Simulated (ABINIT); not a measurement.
# A GW chain in ABINIT: Diamond (Fd-3m, 2 atoms a cell), part 2 of 3

How does a plane-wave GW calculation on Diamond (Fd-3m, 2 atoms a cell) run from the first input to the gap?

ABINIT 10.8.3; LDA and many-body steps on it, plane waves. Known limits of the many-body steps: not at the basis limit.

So far. Step 2 (Ground state): The gap is indirect, with the least direct gap 1.38 eV higher.

## 3. Bands along the symmetry lines

Level of this step: DFT, LDA, plane waves, norm-conserving pseudopotentials (ABINIT).

Levels along a band path, at the cheap level, show where the edges lie and whether the meshes to come will hold them.

Input file run.abi:

```
acell 3*1.0 Angstrom
rprim 
  -0.000000000000 1.783370000000 1.783370000000
  1.783370000000 -0.000000000000 1.783370000000
  1.783370000000 1.783370000000 0.000000000000
ntypat 1
znucl 6
natom 2
typat 1 1
xred 
  0.000000000000 0.000000000000 -0.000000000000
  0.250000000000 0.250000000000 0.250000000000
pp_dirpath "pseudos"
pseudos "C.upf"
ecut 37
iscf -2
irdden 1
kptopt 0
nkpt 50
kpt 
  0.00000000 0.00000000 0.00000000
  0.06250000 0.00000000 0.06250000
  0.12500000 0.00000000 0.12500000
  0.18750000 0.00000000 0.18750000
  0.25000000 0.00000000 0.25000000
  0.31250000 0.00000000 0.31250000
  0.37500000 0.00000000 0.37500000
  0.43750000 0.00000000 0.43750000
  0.50000000 0.00000000 0.50000000
  0.51562500 0.03125000 0.51562500
  0.53125000 0.06250000 0.53125000
  0.54687500 0.09375000 0.54687500
  0.56250000 0.12500000 0.56250000
  0.57812500 0.15625000 0.57812500
  0.59375000 0.18750000 0.59375000
  0.60937500 0.21875000 0.60937500
  0.62500000 0.25000000 0.62500000
  0.37500000 0.37500000 0.75000000
  0.32812500 0.32812500 0.65625000
  0.28125000 0.28125000 0.56250000
  0.23437500 0.23437500 0.46875000
  0.18750000 0.18750000 0.37500000
  0.14062500 0.14062500 0.28125000
  0.09375000 0.09375000 0.18750000
  0.04687500 0.04687500 0.09375000
  0.00000000 0.00000000 0.00000000
  0.06250000 0.06250000 0.06250000
  0.12500000 0.12500000 0.12500000
  0.18750000 0.18750000 0.18750000
  0.25000000 0.25000000 0.25000000
  0.31250000 0.31250000 0.31250000
  0.37500000 0.37500000 0.37500000
  0.43750000 0.43750000 0.43750000
  0.50000000 0.50000000 0.50000000
  0.50000000 0.46875000 0.53125000
  0.50000000 0.43750000 0.56250000
  0.50000000 0.40625000 0.59375000
  0.50000000 0.37500000 0.62500000
  0.50000000 0.34375000 0.65625000
  0.50000000 0.31250000 0.68750000
  0.50000000 0.28125000 0.71875000
  0.50000000 0.25000000 0.75000000
  0.50000000 0.21875000 0.71875000
  0.50000000 0.18750000 0.68750000
  0.50000000 0.15625000 0.65625000
  0.50000000 0.12500000 0.62500000
  0.50000000 0.09375000 0.59375000
  0.50000000 0.06250000 0.56250000
  0.50000000 0.03125000 0.53125000
  0.50000000 0.00000000 0.50000000
istwfk *1
nband 14
nbdbuf 5
tolwfr 1e-07
nstep 50
prtwf 0
prtvol 0
indata_prefix "in"
outdata_prefix "out"
tmpdata_prefix "tmp"
```

On the command line:

```console
$ OMP_NUM_THREADS=1 mpirun -n 8 abinit run.abi > log
```

Numbers of over 12 decimals in the logs are rounded to 6 here.

Log:

```text
.Version 10.8.3 of ABINIT. v10.8.2 released Aug 2026.

 Symmetries : space group Fd -3 m (#227); Bravais cF (face-center cubic)
[... echo of the input left out ...]
== DATASET  1 ==================================================================
-   mpi_nproc: 8, omp_nthreads: 1 (-1 if OMP is not activated)

--- !DatasetInfo
iteration_state: {dtset: 1, }
dimensions: {natom: 2, nkpt: 50, mband: 14, nsppol: 1, nspinor: 1, nspden: 1, mpw: 869, }
cutoff_energies: {ecut:  37.0, pawecutdg:  -1.0, }
electrons: {nelect:   8.00000000E+00, charge:   0.00000000E+00, occopt:   1.00000000E+00, tsmear:   1.00000000E-02, }

 Real(R)+Recip(G) space primitive vectors, cartesian coordinates (Bohr,Bohr^-1):
 R(1)=  0.0000000  3.3700809  3.3700809  G(1)= -0.1483644  0.1483644  0.1483644
 R(2)=  3.3700809  0.0000000  3.3700809  G(2)=  0.1483644 -0.1483644  0.1483644
 R(3)=  3.3700809  3.3700809  0.0000000  G(3)=  0.1483644  0.1483644 -0.1483644
 Unit cell volume ucvol=  7.6551017E+01 bohr^3
 Angles (23,13,12)=  6.00000000E+01  6.00000000E+01  6.00000000E+01 degrees

 getcut: wavevector=  0.0000  0.0000  0.0000  ngfft=  30  30  30
         ecut(hartree)=     37.000   => boxcut(ratio)=   2.30135

 getcut : COMMENT -
  Note that boxcut > 2.2 ; recall that boxcut=Gcut(box)/Gcut(sphere) = 2
  is sufficient for exact treatment of convolution.
  Such a large boxcut is a waste : you could raise ecut
  e.g. ecut=   48.989798 Hartrees makes boxcut=2

--- Pseudopotential description ------------------------------------------------
- C Generated using ONCVPSP code by D. R. Hamann
-  6.00000   4.00000  180309                  znucl, zion, pspdat
12 -1012 1 -1 1234                            pspcod,pspxc,lmax,lloc,mmax
     nproj     2     2
  pspatm : epsatm=    4.35103003
         --- l  ekb(1:nproj) -->
             0    6.431505    0.400560
             1   -4.185684   -0.892924
 pspatm: atomic psp has been read  and splines computed

--------------------------------------------------------------------------------

================================================================================
 prteigrs : about to open file out_EIG
 Non-SCF case, kpt    1 (  0.00000  0.00000  0.00000), residuals and eigenvalues=
  6.53E-09  7.86E-09  8.86E-08  9.17E-09  5.10E-08  1.93E-08  5.11E-08  3.53E-08
  5.09E-08  5.20E-08  8.67E-08  3.93E-08  4.19E-08  6.30E-08
 -4.1574E-01  3.6879E-01  3.6879E-01  3.6879E-01  5.7315E-01  5.7315E-01
  5.7315E-01  8.6555E-01  1.0668E+00  1.3603E+00  1.3603E+00  1.3748E+00
  1.3748E+00  1.3748E+00
 Non-SCF case, kpt    2 (  0.06250  0.00000  0.06250), residuals and eigenvalues=
  7.11E-09  3.37E-08  6.23E-08  6.67E-09  2.50E-08  2.17E-08  6.60E-08  1.04E-08
[...]
1.3872E+00  1.4832E+00
 Non-SCF case, kpt    3 (  0.12500  0.00000  0.12500), residuals and eigenvalues=
  9.04E-08  2.44E-08  5.42E-08  1.95E-08  6.75E-08  1.00E-08  3.98E-08  5.29E-08
[...]
1.4242E+00  1.5487E+00
[...]
Non-SCF case, kpt   49 (  0.50000  0.03125  0.53125), residuals and eigenvalues=
[...]
1.8015E+00  1.8015E+00
 Non-SCF case, kpt   50 (  0.50000  0.00000  0.50000), residuals and eigenvalues=
[...]
1.7906E+00  1.7906E+00

--- !ResultsGS
iteration_state: {dtset: 1, }
comment   : Summary of ground state results
lattice_vectors:
- [ -0.0000000,   3.3700809,   3.3700809, ]
- [  3.3700809,  -0.0000000,   3.3700809, ]
- [  3.3700809,   3.3700809,   0.0000000, ]
lattice_lengths: [   4.76601,    4.76601,    4.76601, ]
lattice_angles: [ 60.000,  60.000,  60.000, ] # degrees, (23, 13, 12)
lattice_volume:   7.6551017E+01
convergence: {deltae:  0.000E+00, res2:  0.000E+00, residm:  9.978E-08, diffor:  0.000E+00, }
etotal    :  -1.20638261E+01
entropy   :   0.00000000E+00
fermie    :   3.68790911E-01
cartesian_stress_tensor: null
pressure_GPa: null
xred      :
- [  0.0000E+00,   0.0000E+00,   0.0000E+00,  C]
- [  2.5000E-01,   2.5000E-01,   2.5000E-01,  C]
cartesian_forces: null
force_length_stats: {min: null, max: null, mean: null, }

 Integrated electronic density in atomic spheres:
 ------------------------------------------------
 Atom  Sphere_radius  Integrated_density
    1        2.00000          4.69161343
    2        2.00000          4.65376417
================================================================================

 ----iterations are completed or convergence reached----

 Mean square residual over all n,k,spin=   37.917E-09; max=  99.778E-09
 reduced coordinates (array xred) for    2 atoms
       0.000000000000      0.000000000000      0.000000000000
       0.250000000000      0.250000000000      0.250000000000

 cartesian coordinates (angstrom) at end:
    1      0.000000     0.000000     0.000000
    2      0.891685     0.891685     0.891685
 length scales=  1.889726125908  1.889726125908  1.889726125908 bohr
              =  1.000000000000  1.000000000000  1.000000000000 angstroms
 prteigrs : about to open file out_EIG
 Eigenvalues (hartree) for nkpt=  50  k points:
 kpt#   1, nband= 14, wtk=  1.00000, kpt=  0.0000  0.0000  0.0000 (reduced coord)
[...]
kpt#   2, nband= 14, wtk=  1.00000, kpt=  0.0625  0.0000  0.0625 (reduced coord)
[...]
kpt#   3, nband= 14, wtk=  1.00000, kpt=  0.1250  0.0000  0.1250 (reduced coord)
[...]
kpt#  49, nband= 14, wtk=  1.00000, kpt=  0.5000  0.0313  0.5313 (reduced coord)
  -0.09467   -0.09467    0.13364    0.13364    0.54914    0.54914    0.97696    0.97696
   1.20749    1.20749    1.55122    1.55122    1.80149    1.80149
 kpt#  50, nband= 14, wtk=  1.00000, kpt=  0.5000  0.0000  0.5000 (reduced coord)
  -0.09555   -0.09555    0.13663    0.13663    0.54369    0.54369    0.97942    0.97942
   1.21064    1.21064    1.55712    1.55712    1.79064    1.79064

== END DATASET(S) ==============================================================
================================================================================

 -outvars: echo values of variables after computation  --------
            nband          14
             nkpt          50
          spgroup         227
 [... the other variables as echoed above ...]

 Calculation completed.
```

The job ended after 3 s (8 MPI ranks of Arm Neoverse N1, shared host; peak memory 0.08 GiB; 23 s of CPU time).

This step gave:

| Item | Value |
| --- | --- |
| gap | 4.142 eV |
| k of the valence top | 0, 0, 0 |
| k of the conduction bottom | 0.375, 0, 0.375 |
| least direct gap | 5.561 eV |

The gap is 4.142 eV, −0.036 eV from the run before at this level.

Electronic bands along the path, in eV, zero at the top of the highest filled band; v1 is the highest filled band, c1 the lowest empty one:

```
    point      v4      v3     v2     v1     c1     c2     c3     c4
        Γ  -21.35    0.00   0.00   0.00   5.56   5.56   5.56  13.52
  halfway  -19.07   -4.41  -4.13  -4.13   4.44  10.24  11.51  11.51
        X  -12.64  -12.64  -6.32  -6.32   4.76   4.76  16.62  16.62
  halfway  -12.54  -12.38  -7.60  -6.08   4.99   6.65  15.95  16.29
        U  -12.79  -11.61  -9.38  -5.38   5.67  10.70  14.24  15.52
jump to K  -12.79  -11.61  -9.38  -5.38   5.67  10.70  14.24  15.52
  halfway  -18.79   -6.44  -5.57  -1.75   8.11   8.65  10.02  13.63
        Γ  -21.35    0.00   0.00   0.00   5.56   5.56   5.56  13.52
  halfway  -19.63   -6.55  -1.75  -1.75   7.75   7.75   8.22  14.56
        L  -15.51  -13.39  -2.81  -2.81   8.43   8.43   9.04  15.40
  halfway  -14.50  -12.36  -6.28  -4.71   8.22   9.49  13.04  14.72
        W  -11.80  -11.80  -8.38  -8.38  10.50  10.50  12.35  12.35
  halfway  -12.28  -12.28  -7.34  -7.34   6.85   6.85  15.43  15.43
        X  -12.64  -12.64  -6.32  -6.32   4.76   4.76  16.62  16.62
```

The electronic bands as a text plot (rows in eV, shown from -8.0 to 10.1 only):

```
    9.8 |    +           +    +++                     ++ + +
    9.0 |                       +              +++++++  +   +
    8.3 |       ++            +++++         ++++++++++++
    7.5 |  ++           +   ++     ++      ++
    6.7 |         +    +   +     ++      ++                  +
    6.0 | +               +        +++  +                     +
    5.2 |++++      ++ ++++            ++                       ++
    4.5 |    ++++++++++
    3.7 |
    3.0 |
    2.2 |
    1.4 |
    0.7 |
   -0.1 |**                        ******
   -0.8 | *                      **  *  ***
   -1.6 |  **                   *          **
   -2.3 |    *                **   **    **  ***
   -3.1 |    *                                  *****
   -3.8 |     **            **   **                 **
   -4.6 |     **           *     **        *          *
   -5.4 |       **       **     *                    * *
   -6.1 |       *********       *                     *         *
   -6.9 |             *       **            *           *     **
   -7.6 |              *                               * *   *
         Γ           X  U|K            Γ         L        W     X
```

## 4. Empty states on the mesh, 8×8×8 mesh, 74 bands

The sums over transitions need many empty states on a uniform mesh; this step solves for them.

Input file run.abi:

```
acell 3*1.0 Angstrom
rprim 
  -0.000000000000 1.783370000000 1.783370000000
  1.783370000000 -0.000000000000 1.783370000000
  1.783370000000 1.783370000000 0.000000000000
ntypat 1
znucl 6
natom 2
typat 1 1
xred 
  0.000000000000 0.000000000000 -0.000000000000
  0.250000000000 0.250000000000 0.250000000000
pp_dirpath "pseudos"
pseudos "C.upf"
ecut 37
ngkpt 8 8 8
nshiftk 1
shiftk 0 0 0
kptopt 1
chksymbreak 0
irdden 1
istwfk *1
nband 74
prtvol 0
optdriver 6
gwr_task "HDIAGO"
paral_kgb 0
occopt 1
indata_prefix "in"
outdata_prefix "out"
tmpdata_prefix "tmp"
```

Log:

```text
[banner, memory and clock lines left out]
.Version 10.8.3 of ABINIT. v10.8.2 released Aug 2026.

 Symmetries : space group Fd -3 m (#227); Bravais cF (face-center cubic)
[... echo of the input left out ...]
== DATASET  1 ==================================================================
-   mpi_nproc: 8, omp_nthreads: 1 (-1 if OMP is not activated)

--- !DatasetInfo
iteration_state: {dtset: 1, }
dimensions: {natom: 2, nkpt: 29, mband: 74, nsppol: 1, nspinor: 1, nspden: 1, mpw: 869, }
cutoff_energies: {ecut:  37.0, pawecutdg:  -1.0, }
electrons: {nelect:   8.00000000E+00, charge:   0.00000000E+00, occopt:   1.00000000E+00, tsmear:   1.00000000E-02, }

.Using double precision arithmetic; gwpc =  8

- Reading GS density from: in_DEN

--- Pseudopotential description ------------------------------------------------
- C Generated using ONCVPSP code by D. R. Hamann
-  6.00000   4.00000  180309                  znucl, zion, pspdat
12 -1012 1 -1 1234                            pspcod,pspxc,lmax,lloc,mmax
     nproj     2     2
  pspatm : epsatm=    4.35103003
         --- l  ekb(1:nproj) -->
             0    6.431505    0.400560
             1   -4.185684   -0.892924
 pspatm: atomic psp has been read  and splines computed

   6.96164805E+01                                ecore*ucvol(ha*bohr**3)

 Total charge density [el/Bohr^3]
)     Maximum=    2.9783E-01  at reduced coord.    0.2000    0.2000    0.4333
)     Minimum=    1.3873E-02  at reduced coord.    0.5000    0.5000    0.5000
   Integrated=    8.0000E+00

 === KS gaps after direct diagonalization ===
 Indirect band gap semiconductor
 Fundamental gap:     4.142 (eV)
   VBM:    10.035 (eV) at k: [ 0.0000E+00,  0.0000E+00,  0.0000E+00]
   CBM:    14.178 (eV) at k: [ 3.7500E-01,  3.7500E-01,  0.0000E+00]
 Direct gap:         5.561 (eV) at k: [ 0.0000E+00,  0.0000E+00,  0.0000E+00]

== END DATASET(S) ==============================================================

 -outvars: echo values of variables after computation  --------
           etotal      0.0000000000E+00
            nband          74
             nkpt          29
          spgroup         227
 [... the other variables as echoed above ...]

 Calculation completed.
```

Elapsed: 8.1 s, on 8 MPI ranks; peak memory 0.67 GiB.

This step gave:

```yaml
gap: 4.142 eV
k_of_the_valence_top: 0, 0, 0
k_of_the_conduction_bottom: 0.375, 0.375, 0
least_direct_gap: 5.561 eV
k_points_computed: 29
lowest_point_of_the_top_converged_band_above_the_valence_top: 156.9948 eV
```

On this mesh the gap is 4.142 eV.

## 5. Screening, 8×8×8 mesh, 66 bands, screening to 244.9 eV

The RPA dielectric matrix is built and inverted for each q.

This step: RPA screening on LDA, plane waves, norm-conserving pseudopotentials.

Edit run.abi of step 4 so:

```diff
@@ -20,10 +20,11 @@
 chksymbreak 0
-irdden 1
 istwfk *1
-nband 74
-prtvol 0
-optdriver 6
-gwr_task "HDIAGO"
-paral_kgb 0
 occopt 1
+irdwfk 1
+optdriver 3
+nband 66
+ecuteps 9
+inclvkb 2
+awtr 1
+symchi 1
 indata_prefix "in"
```

Log:

```text
.Version 10.8.3 of ABINIT. v10.8.2 released Aug 2026.

 Symmetries : space group Fd -3 m (#227); Bravais cF (face-center cubic)
[... echo of the input left out ...]
== DATASET  1 ==================================================================
-   mpi_nproc: 8, omp_nthreads: 1 (-1 if OMP is not activated)

--- !DatasetInfo
iteration_state: {dtset: 1, }
dimensions: {natom: 2, nkpt: 29, mband: 66, nsppol: 1, nspinor: 1, nspden: 1, mpw: 869, }
cutoff_energies: {ecut:  37.0, pawecutdg:  -1.0, }
electrons: {nelect:   8.00000000E+00, charge:   0.00000000E+00, occopt:   1.00000000E+00, tsmear:   1.00000000E-02, }

 SCREENING: Calculation of the susceptibility and dielectric matrices

 Based on a program developped by R.W. Godby, V. Olevano, G. Onida, and L. Reining.
 Incorporated in ABINIT by V. Olevano, G.-M. Rignanese, and M. Torrent.
.Using double precision arithmetic ; gwpc =  8

[... cell and pseudopotentials left out ...]
--------------------------------------------------------------------------------

 ==== K-mesh for the wavefunctions ====
 Number of points in the irreducible wedge :    29
[... list of points left out ...]
 Together with 48 symmetry operations and time-reversal symmetry
 yields   512 points in the full Brillouin Zone.

 ==== Q-mesh for the screening function ====
 Number of points in the irreducible wedge :    29
[... list of points left out ...]
 Together with 48 symmetry operations and time-reversal symmetry
 yields   512 points in the full Brillouin Zone.

 setmesh: FFT mesh size selected  =    20x   20x   20
          total number of points  =         8000

 vcoul_init : cutoff-mode = AUXILIARY_FUNCTION
 q-points for optical limit:   1
     1)      0.000010    0.000020    0.000030

- screening: taking advantage of time-reversal symmetry
- Maximum band index for partially occupied states nbvw = 4
- Remaining bands to be divided among processors   nbcw = 62
- Number of bands treated by each node ~7

 Number of electrons calculated from density =    8.0000; Expected =    8.0000
 average of density, n =  0.104505
 r_s =    1.3170
 omega_plasma =   31.1835 [eV]

 calculating chi0 at frequencies [eV] :
  1    0.000000E+00    0.000000E+00
  2    0.000000E+00    3.118352E+01

--------------------------------------------------------------------------------
  q-point number  1        q = ( 0.000000, 0.000000, 0.000000) [r.l.u.]
--------------------------------------------------------------------------------
[... chi0 elements left out ...]
 For q-point:  0.000010 0.000020 0.000030
  dielectric constant =   5.5504
  dielectric constant without local fields =   5.9878

  Average fulfillment of the sum rule on Im[epsilon] for q-point    1 :     88.56  [%]
[... wings left out ...]
  q-point number  2        q = ( 0.125000, 0.000000, 0.000000) [r.l.u.]
--------------------------------------------------------------------------------
[... chi0 elements left out ...]
  Average fulfillment of the sum rule on Im[epsilon] for q-point    2 :     98.27  [%]

 [... 27 further q-points ...]
```

Elapsed: 77 s, on 8 MPI ranks; peak memory 1.1 GiB; 10 min of CPU time.

This step gave:

| Quantity | Value |
| --- | --- |
| ε∞ with local fields, on this mesh, along the program's q direction | 5.550 |
| the same without local fields | 5.988 |
| plasma frequency | 31.18 eV |
| plane waves in the screening matrix | 113 |

Local fields lower ε∞ by 7 %.

[end of part 2 of 3]

[Paths, hosts, dates, memory and timing lines, banners, echoed tables and standing remarks are left out of the program output.]

[Logs are printed without paths, hosts, clocks, repeated set-up lines and the standing remarks that a program may print on its own settings, such as how far it seeks lower states.]

[Runs of the session that timed out or met a known fault of the program may be left out.]

[Hosts, paths, dates, database ids (printed as entryN), source tags and the programs' standing remarks are cut or masked in the printed files.]

[G0W0 gaps are taken among the corrected bands and points alone; a level outside them can change the order at an edge.]

[Where the unnamed code stands beside ABINIT at settings called matched, ABINIT's density can come from a denser mesh and the files from another edition; pairs whose starting gaps differed by over 0.03 eV were left out, so agreement reads better than it is.]
